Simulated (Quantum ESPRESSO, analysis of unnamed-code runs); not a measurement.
# MgF2 (P4_2/mnm), nudged elastic band: F_i by the interstitialcy path (q = −1) (Quantum ESPRESSO), part 3 of 3

Wanted: path and barrier of a jump of F in MgF2 (P4_2/mnm) at charge −1. The case: F_i by the interstitialcy path, in a cell of 72 host atoms with 1 F put in.

Quantum ESPRESSO 7.5; Quantum ESPRESSO plane-wave DFT, PBEsol, GBRV 1.5 PBEsol potentials; nudged elastic band between two relaxed defect structures at fixed charge in a uniform background.

So far: Starting point; Relaxation of the start point, charge −1; Relaxation of the end point, charge −1.

### Step 4. Nudged elastic band, charge −1

3 movable images are laid between the ends by interpolation. Each image feels the true force across the path and a spring force along it. The highest image is set to climb to the top of the path.

This step: Quantum ESPRESSO plane-wave DFT, PBEsol, GBRV 1.5 PBEsol potentials; nudged elastic band between two relaxed defect structures at fixed charge in a uniform background.

Contents of neb.in:

```
BEGIN
BEGIN_PATH_INPUT
&PATH
  restart_mode = 'from_scratch'
  string_method = 'neb'
  nstep_path = 45
  ds = 1.5
  opt_scheme = 'broyden'
  num_of_images = 5
  k_max = 0.3
  k_min = 0.2
  CI_scheme = 'auto'
  path_thr = 0.06
/
END_PATH_INPUT
BEGIN_ENGINE_INPUT
&CONTROL
  prefix = 'pwscf'
  outdir = './tmp'
  pseudo_dir = './pseudo'
  disk_io = 'low'
/
&SYSTEM
  ibrav = 0
  nat = 73
  ntyp = 2
  ecutwfc = 36
  ecutrho = 288
  nbnd = 296
  occupations = 'fixed'
  tot_charge = -1
  nosym = .true.
/
&ELECTRONS
  conv_thr = 7d-08
  electron_maxstep = 100
  mixing_beta = 0.5
/
ATOMIC_SPECIES
Mg    24.3050 mg_pbesol_v1.4.uspp.F.UPF
F     18.9984 f_pbesol_v1.4.uspp.F.UPF
CELL_PARAMETERS angstrom
   9.1949209707    0.0000000000    0.0000000000
   0.0000000000    9.1949209707    0.0000000000
   0.0000000000    0.0000000000    9.1306547926
BEGIN_POSITIONS
FIRST_IMAGE
ATOMIC_POSITIONS crystal
Mg     0.2573385814    0.2700493459    0.1668620279
Mg     0.0011472317   -0.0038490189    0.0035173300
F      0.3647381323    0.3284533312   -0.0170215962
F      0.3965584097    0.1001978399    0.1664713570
F      0.1508334657    0.1516843884    0.0025730354
F      0.0763450840    0.3887598034    0.1662902600
Mg     0.2475908798    0.2423006919    0.5012397619
Mg     0.0009985139   -0.0040118691    0.3293933423
F      0.3661122180    0.3261442000    0.3509962556
F      0.3960292620    0.0877571923    0.5065924015
F      0.1504753639    0.1517831559    0.3304904999
F      0.0981758134    0.3980313465    0.4961577683
Mg     0.2477842408    0.2428004878    0.8321843356
Mg    -0.0071994158    0.0029043961    0.6664410869
F      0.3428603416    0.3470302029    0.6665317142
F      0.3967931382    0.0888345454    0.8267493050
F      0.1441715557    0.1514844656    0.6667982547
F      0.0979068272    0.3979651597    0.8364944771
Mg     0.2649621771    0.7308846152    0.1664655121
Mg    -0.0061688357    0.5002957075    0.0003358450
F      0.3414777788    0.8514714652   -0.0035680449
F      0.4854722585    0.6767485928    0.1640264640
F      0.1461165743    0.6521619423   -0.0025583831
F      0.1016599365    0.8946784271    0.1664829186
Mg     0.2451043932    0.7504497490    0.4996521705
Mg    -0.0059963043    0.5003591546    0.3323637393
F      0.3426862637    0.8503134992    0.3361208564
F      0.3970667894    0.5986778081    0.4964787525
F      0.1451088659    0.6532239176    0.3358527849
F      0.0945178952    0.9024281578    0.5029900065
Mg     0.2449141814    0.7503309563    0.8332745958
Mg     0.0036919197    0.4936123976    0.6663024584
F      0.3477762376    0.8425495702    0.6665940704
F      0.3973770164    0.5990723759    0.8364698154
F      0.1520125779    0.6480891790    0.6663259371
F      0.0940155453    0.9019745835    0.8298982076
Mg     0.7467926454    0.2487640412    0.1664599303
Mg     0.4943407500    0.0020656117    0.0005198858
F      0.8425828657    0.3486732555   -0.0020986493
F      0.8981708146    0.0962189415    0.1664707934
F      0.6458401165    0.1537879968   -0.0020130235
F      0.5958251840    0.4019033692    0.1664817450
Mg     0.7448503919    0.2509678927    0.4998440170
Mg     0.4943841346    0.0022749649    0.3326586309
F      0.8426223794    0.3487885078    0.3349134591
F      0.8977359422    0.0980150824    0.4964206179
F      0.6459327279    0.1538579440    0.3350707911
F      0.5961572604    0.4028248620    0.5035370170
Mg     0.7446790181    0.2508497795    0.8331265173
Mg     0.5017838507   -0.0087823815    0.6666336992
F      0.8493045935    0.3443877561    0.6665433614
F      0.8976029530    0.0979270555    0.8364688624
F      0.6504786450    0.1468153279    0.6663983068
F      0.5956667727    0.4024070341    0.8295476156
Mg     0.7296085190    0.7416077181    0.1660747421
Mg     0.4925295933    0.5049623824    0.0068782488
F      0.8462254122    0.8457804957    0.0017744506
F      0.8963314537    0.5990362086    0.1664325391
F      0.6682642397    0.6337394473   -0.0153706520
F      0.6065795829    0.9189074153    0.1665941353
Mg     0.7527157404    0.7483422165    0.5002993534
Mg     0.4918202003    0.5040929902    0.3261257562
F      0.8462218004    0.8454205542    0.3309414872
F      0.9058716938    0.5979711803    0.5054498569
F      0.6661571186    0.6348352787    0.3473504939
F      0.5977631448    0.8981427139    0.4961024644
Mg     0.7532411283    0.7485734566    0.8321125890
Mg     0.4957146823    0.5003566757    0.6665147952
F      0.8448374612    0.8510303827    0.6661108079
F      0.9067521663    0.5985373339    0.8270941324
F      0.6481540761    0.6539369173    0.6664021576
F      0.5976605054    0.8978735644    0.8370763472
F      0.3183125329    0.5035943049    0.1689911705
INTERMEDIATE_IMAGE
ATOMIC_POSITIONS crystal
Mg     0.2545254579    0.2627835331    0.1667485690
Mg    -0.0005922585   -0.0020739042    0.0026638389
[... 71 atom lines left out ...]
INTERMEDIATE_IMAGE
ATOMIC_POSITIONS crystal
Mg     0.2528461205    0.2564106405    0.1666609977
Mg    -0.0021701473   -0.0004206686    0.0019095451
[... 71 atom lines left out ...]
INTERMEDIATE_IMAGE
ATOMIC_POSITIONS crystal
Mg     0.2508257742    0.2527353565    0.1665882989
Mg    -0.0037544981    0.0011979826    0.0011581538
[... 71 atom lines left out ...]
LAST_IMAGE
ATOMIC_POSITIONS crystal
Mg     0.2468787566    0.2497744987    0.1665075979
Mg    -0.0054749358    0.0029765432    0.0003673167
F      0.3423760002    0.3499016229   -0.0020667814
[... 1 atom line left out ...]
F      0.1460268688    0.1545811941   -0.0019209835
F     -0.1825361214    0.5038034446    0.1627238245
[... 2 atom lines left out ...]
F      0.3422965422    0.3497409145    0.3352451618
[... 1 atom line left out ...]
F      0.1459556295    0.1544147632    0.3347254776
[... 7 atom lines left out ...]
Mg     0.2301353423    0.7421739309    0.1670758083
Mg    -0.0084905583    0.5045405754    0.0067769110
[... 2 atom lines left out ...]
F      0.1654242738    0.6359635111   -0.0139804438
[... 2 atom lines left out ...]
Mg    -0.0074057650    0.5058111470    0.3261038166
[... 2 atom lines left out ...]
F      0.1686587524    0.6342271132    0.3483420887
[... 43 atom lines left out ...]
F      0.0957837923    0.4028024029    0.1664860145
END_POSITIONS
K_POINTS gamma
END_ENGINE_INPUT
END
```

Launch:

```sh
$ OMP_NUM_THREADS=1 mpirun -n 4 neb.x -ni 2 -inp neb.in > neb.out
```

What it wrote:

```text
[shortened: banners, details of potentials and solvers, and blank lines are left out]
[banner, memory and clock lines left out]
     path-images division:  nimage    =       2
     initial path length           =  7.5582 bohr
     initial inter-image distance  =  1.8895 bohr
     string_method                 =    neb
     restart_mode                  =    from_scratch
     opt_scheme                    =    broyden
     num_of_images                 =    5
     nstep_path                    =    45
     CI_scheme                     =    auto
     first_last_opt                =    F
     use_freezing                  =    F
     ds                            =    1.5000 a.u.
     k_max                         =    0.3000 a.u.
     k_min                         =    0.2000 a.u.
     path_thr                      =    0.0600 eV / A
     ------------------------------ iteration   1 ------------------------------
     activation energy (->) =   3.166212 eV
     activation energy (<-) =   3.165640 eV
     image        energy (eV)        error (eV/A)        frozen
         1     -73340.6026666            0.023319            T
         2     -73339.0063960            2.472190            F
         3     -73337.4364550            3.889427            F
         4     -73338.8095167            3.707666            F
         5     -73340.6020948            0.022926            T
     climbing image =  3
     path length          =  7.558 bohr
[...]
------------------------------ iteration   3 ------------------------------
     activation energy (->) =   1.888652 eV
     activation energy (<-) =   1.888080 eV
     image        energy (eV)        error (eV/A)        frozen
         1     -73340.6026666            0.023319            T
         2     -73339.5192085            1.026586            F
         3     -73338.7140149            1.031893            F
         4     -73339.4022447            0.532240            F
         5     -73340.6020948            0.022926            T
     climbing image =  3
     path length          =  7.802 bohr
[...]
------------------------------ iteration   5 ------------------------------
     activation energy (->) =   1.364142 eV
     activation energy (<-) =   1.363570 eV
     image        energy (eV)        error (eV/A)        frozen
         1     -73340.6026666            0.023319            T
         2     -73339.8536379            0.489947            F
         3     -73339.2385250            0.509893            F
         4     -73339.6954403            0.356467            F
         5     -73340.6020948            0.022926            T
     climbing image =  3
     path length          =  8.157 bohr
[...]
------------------------------ iteration   7 ------------------------------
     activation energy (->) =   0.995514 eV
     activation energy (<-) =   0.994942 eV
     image        energy (eV)        error (eV/A)        frozen
         1     -73340.6026666            0.023319            T
         2     -73340.0865295            0.474997            F
         3     -73339.6071531            0.480006            F
         4     -73339.8817255            0.233606            F
         5     -73340.6020948            0.022926            T
     climbing image =  3
     path length          =  8.657 bohr
[...]
------------------------------ iteration   9 ------------------------------
     activation energy (->) =   0.883325 eV
     activation energy (<-) =   0.882753 eV
     image        energy (eV)        error (eV/A)        frozen
         1     -73340.6026666            0.023319            T
         2     -73340.2013143            0.468017            F
         3     -73339.7193413            0.424407            F
         4     -73339.9510526            0.230213            F
         5     -73340.6020948            0.022926            T
     climbing image =  3
     path length          =  8.966 bohr
[...]
------------------------------ iteration  11 ------------------------------
     activation energy (->) =   0.860138 eV
     activation energy (<-) =   0.859566 eV
     image        energy (eV)        error (eV/A)        frozen
         1     -73340.6026666            0.023319            T
         2     -73340.3017442            0.398588            F
         3     -73339.7425290            0.440724            F
         4     -73340.0215438            0.280790            F
         5     -73340.6020948            0.022926            T
     climbing image =  3
     path length          =  9.266 bohr
[...]
------------------------------ iteration  13 ------------------------------
     activation energy (->) =   0.885204 eV
     activation energy (<-) =   0.884632 eV
     image        energy (eV)        error (eV/A)        frozen
         1     -73340.6026666            0.023319            T
         2     -73340.3942712            0.323292            F
         3     -73339.7174626            0.263829            F
         4     -73340.0883344            0.158009            F
         5     -73340.6020948            0.022926            T
     climbing image =  3
     path length          =  9.623 bohr
[...]
------------------------------ iteration  15 ------------------------------
     activation energy (->) =   0.898079 eV
     activation energy (<-) =   0.897507 eV
     image        energy (eV)        error (eV/A)        frozen
         1     -73340.6026666            0.023319            T
         2     -73340.4547504            0.229610            F
         3     -73339.7045876            0.145536            F
         4     -73340.1323704            0.099312            F
         5     -73340.6020948            0.022926            T
     climbing image =  3
     path length          =  9.861 bohr
[...]
------------------------------ iteration  17 ------------------------------
     activation energy (->) =   0.898990 eV
     activation energy (<-) =   0.898418 eV
     image        energy (eV)        error (eV/A)        frozen
         1     -73340.6026666            0.023319            T
         2     -73340.5094453            0.124338            F
         3     -73339.7036764            0.089741            F
         4     -73340.1740471            0.062740            F
         5     -73340.6020948            0.022926            T
     climbing image =  3
     path length          = 10.086 bohr
[...]
------------------------------ iteration  19 ------------------------------
     activation energy (->) =   0.895748 eV
     activation energy (<-) =   0.895176 eV
     image        energy (eV)        error (eV/A)        frozen
         1     -73340.6026666            0.023319            T
         2     -73340.5404577            0.091096            F
         3     -73339.7069186            0.045983            F
         4     -73340.1995484            0.039930            F
         5     -73340.6020948            0.022926            T
     climbing image =  3
     path length          = 10.243 bohr
[...]
------------------------------ iteration  21 ------------------------------
     activation energy (->) =   0.891635 eV
     activation energy (<-) =   0.891063 eV
     image        energy (eV)        error (eV/A)        frozen
         1     -73340.6026666            0.023319            T
         2     -73340.5553322            0.074580            F
         3     -73339.7110316            0.035819            F
         4     -73340.2096917            0.028408            F
         5     -73340.6020948            0.022926            T
     climbing image =  3
     path length          = 10.306 bohr
[...]
------------------------------ iteration  23 ------------------------------
     activation energy (->) =   0.887881 eV
     activation energy (<-) =   0.887309 eV
     image        energy (eV)        error (eV/A)        frozen
         1     -73340.6026666            0.023319            T
         2     -73340.5700611            0.066285            F
         3     -73339.7147859            0.056590            F
         4     -73340.2157075            0.017198            F
         5     -73340.6020948            0.022926            T
     climbing image =  3
     path length          = 10.370 bohr
[...]
------------------------------ iteration  25 ------------------------------
     activation energy (->) =   0.886624 eV
     activation energy (<-) =   0.886052 eV
     image        energy (eV)        error (eV/A)        frozen
         1     -73340.6026666            0.023319            T
         2     -73340.5800743            0.051884            F
         3     -73339.7160425            0.063566            F
         4     -73340.2153315            0.031038            F
         5     -73340.6020948            0.022926            T
     climbing image =  3
     path length          = 10.430 bohr
[...]
------------------------------ iteration  27 ------------------------------
     activation energy (->) =   0.886727 eV
     activation energy (<-) =   0.886155 eV
     image        energy (eV)        error (eV/A)        frozen
         1     -73340.6026666            0.023319            T
         2     -73340.5870698            0.039134            F
         3     -73339.7159397            0.055754            F
         4     -73340.2105183            0.030496            F
         5     -73340.6020948            0.022926            T
     climbing image =  3
     path length          = 10.488 bohr
     inter-image distance =  2.622 bohr
     neb: convergence achieved in  27 iterations
```

The path, image by image:

```
image  path (Å)  energy (eV)       F6: x, y, z (Å)
    0     0.000       0.0000   0.702, 3.575, 1.518
    1     2.067       0.0156  -0.047, 2.988, 1.509
    2     3.713       0.8867  -0.918, 3.731, 1.520
    3     4.540       0.3921  -1.328, 4.142, 1.517
    4     5.550       0.0006  -1.678, 4.632, 1.486
```

This step gave:

| Quantity | Value |
| --- | --- |
| barrier forward | 0.8867 eV |
| barrier backward | 0.8862 eV |
| end less start | 5.72e-4 eV |
| hop length | 2.246 Å |

The band met its tolerance of 0.06 eV/Å after 27 iterations, with image 2 on top (the start counts as 0). F6, which moves farthest between the ends, has 3 Mg at 1.98 Å nearest at the start and 3 Mg at 1.87 to 1.93 Å and 2 F at 2.14 Å at the top. In at least one step between neighbouring images a covalent bond changes partner or an atom goes far. The images sample such a step coarsely, so the top may lie higher.

### Step 5. Results

```json
{"barrier forward": "0.89 eV (in doubt, see below)", "barrier backward": "0.89 eV", "end less start": "0.00 eV", "hop length": "2.25 Å", "band iterations, as the log counts them": "27"}
```

What this shows: The top of the band lies 0.89 eV above the start and 0.89 eV above the end. In at least one step between neighbouring images a covalent bond changes partner or an atom goes far. The images sample such a step coarsely, so the top may lie higher. At the top F6 stands 1.87 Å from its nearest Mg, 0.11 Å closer than at the start. The move is shared: F6 goes 2.61 Å and F73, whose hop length is listed, 2.25 Å. The order of the top as a saddle was not checked for all atoms, so a bent path could be lower. No image-charge correction is applied; it largely cancels along a path if the charge stays localised alike. What this leaves open: sampling at the zone centre alone can move energies of charged and open-shell states by tenths of an eV or more in cells of this size. The cutoff of 36 Ry is under the 40 Ry advised for these potentials.

[Logs are printed without paths, hosts, clocks, repeated set-up lines and the standing remarks that a program may print on its own settings, such as how far it seeks lower states.]

[Hosts, paths, dates, database ids (printed as entryN), source tags and the programs' standing remarks are cut or masked in the printed files.]
